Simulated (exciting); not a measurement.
Li2HfO3, space group C2/m, O K edge of atom 2, with 1 Li at 1.96 Å, 2 Hf at 2.10 Å and 2 Li at 2.10 Å (distorted trigonal bipyramidal, site symmetry m); the tensor is averaged over the atoms equivalent by symmetry. Method: exciting, all-electron LAPW+lo, LDA, exchange and screened direct term (singlet BSE), 3×3×4 shifted k points, 29 conduction bands, |G+q| up to 3 bohr⁻¹, full RPA screening with nempty = 54, Lorentzian half width 0.45 eV.

```xyz
6
Lattice="4.8206 -2.0964 0.0000 4.8206 2.0964 0.0000 -0.0692 0.0000 3.2072" Properties=species:S:1:pos:R:3 pbc="T T T"
Hf    0.0000    0.0000    0.0000
O     1.3169    0.0000    1.6335
O     4.8206    0.0000    0.0000
O     8.2552    0.0000    1.5737
Li    3.2759    0.0000    1.5805
Li    6.2962    0.0000    1.6267
```

Energy from the Kohn–Sham onset, core level to the lowest empty state found on the meshes used; scaled to the maximum of the polarisation mean:

```
E (eV)  curve 1  curve 2  curve 3
  -5.0     0.02     0.02     0.02
  -4.5     0.02     0.03     0.02
  -4.0     0.03     0.04     0.03
  -3.5     0.03     0.05     0.04
  -3.0     0.05     0.07     0.05
  -2.5     0.07     0.10     0.08
  -2.0     0.10     0.17     0.14
  -1.5     0.19     0.36     0.34
  -1.0     0.45     0.98     0.80
  -0.5     1.08     1.39     0.45
   0.0     0.69     0.74     0.23
   0.5     0.47     0.47     0.22
   1.0     0.32     0.31     0.31
   1.5     0.30     0.30     0.32
   2.0     0.32     0.32     0.30
   2.5     0.38     0.31     0.32
   3.0     0.37     0.24     0.39
   3.5     0.59     0.28     0.53
   4.0     0.89     0.40     0.75
   4.5     1.06     0.34     0.68
   5.0     0.80     0.26     0.49
   5.5     0.53     0.30     0.52
   6.0     0.35     0.47     0.59
   6.5     0.25     0.62     0.44
   7.0     0.27     0.53     0.42
   7.5     0.32     0.52     0.51
   8.0     0.44     0.55     0.45
   8.5     0.51     0.64     0.46
   9.0     0.50     0.57     0.50
   9.5     0.35     0.42     0.47
  10.0     0.25     0.27     0.41
  10.5     0.19     0.20     0.33
  11.0     0.14     0.18     0.23
  11.5     0.11     0.18     0.21
  12.0     0.11     0.20     0.23
  12.5     0.09     0.18     0.20
  13.0     0.10     0.12     0.15
  13.5     0.10     0.09     0.13
  14.0     0.09     0.08     0.11
  14.5     0.08     0.06     0.13
  15.0     0.08     0.07     0.14
  15.5     0.07     0.08     0.17
  16.0     0.06     0.07     0.17
  16.5     0.06     0.06     0.12
  17.0     0.08     0.05     0.09
  17.5     0.10     0.05     0.10
  18.0     0.11     0.06     0.12
  18.5     0.11     0.06     0.10
  19.0     0.15     0.09     0.10
  19.5     0.14     0.10     0.11
  20.0     0.12     0.08     0.11
  20.5     0.11     0.07     0.09
  21.0     0.11     0.07     0.08
  21.5     0.10     0.08     0.07
```

The curves are the diagonal elements of Im ε for ε ∥ x, ∥ y and ∥ z. Which is which?

Curve 1: ε ∥ z, maxima -0.5 eV (1.11), 4.4 eV (1.07) and 8.8 eV (0.53); 2 lower ones aren't listed. Curve 2: ε ∥ y, maxima -0.7 eV (1.50), 6.4 eV (0.62) and 8.4 eV (0.64); 2 lower ones aren't listed. Curve 3: ε ∥ x, maxima -1.0 eV (0.81), 4.1 eV (0.79) and 5.8 eV (0.61); 5 lower ones aren't listed. A K edge probes the empty p states along ε, which follow the bonds' lengths and directions.

Wall times in the study that this comes from, which may hold more runs than are used here (exciting, LDA, LAPW, Li2HfO3, 6 atoms), on shared hosts:

| run | k-mesh | empty bands | hardware | runs | wall time |
| --- | --- | --- | --- | --- | --- |
| SCF | 4×4×4 | – | 4 MPI ranks of Arm Neoverse V1 | 2 | 96 s to 1.8 min each |
| core-level BSE | 3×3×4 | 29 | 4 MPI ranks of Arm Neoverse V1 | 1 | 16 min |
| core-level BSE, from stored matrix elements | 3×3×4 | 29 | 4 MPI ranks of Arm Neoverse V1 | 1 | 7.9 min |
| independent-particle core spectrum, from stored matrix elements | 3×3×4 | 29 | 4 threads of Arm Neoverse V1 | 1 | 3 s |
| core-level BSE without the direct term, from stored matrix elements | 3×3×4 | 29 | 4 threads of Arm Neoverse V1 | 1 | 7.5 s |
| core-level BSE without exchange, from stored matrix elements | 3×3×4 | 29 | 4 threads of Arm Neoverse V1 | 1 | 7.5 s |
| SCF (altered settings) | 4×4×4 | – | 4 MPI ranks of Arm Neoverse V1 | 1 | 81 s |
| core-level BSE (altered settings) | 3×3×4 | 29 | 4 MPI ranks of Arm Neoverse V1 | 1 | 7.6 min |

Each time is that of one step. Some steps read the files of earlier runs, which need not all be listed here.

[Banner, clock and machine lines of the logs are left out without a mark of their own.]

[Logs are printed without paths, hosts, clocks, repeated set-up lines and the standing remarks that a program may print on its own settings, such as how far it seeks lower states.]

[Hosts, paths, dates, database ids (printed as entryN), source tags and the programs' standing remarks are cut or masked in the printed files.]
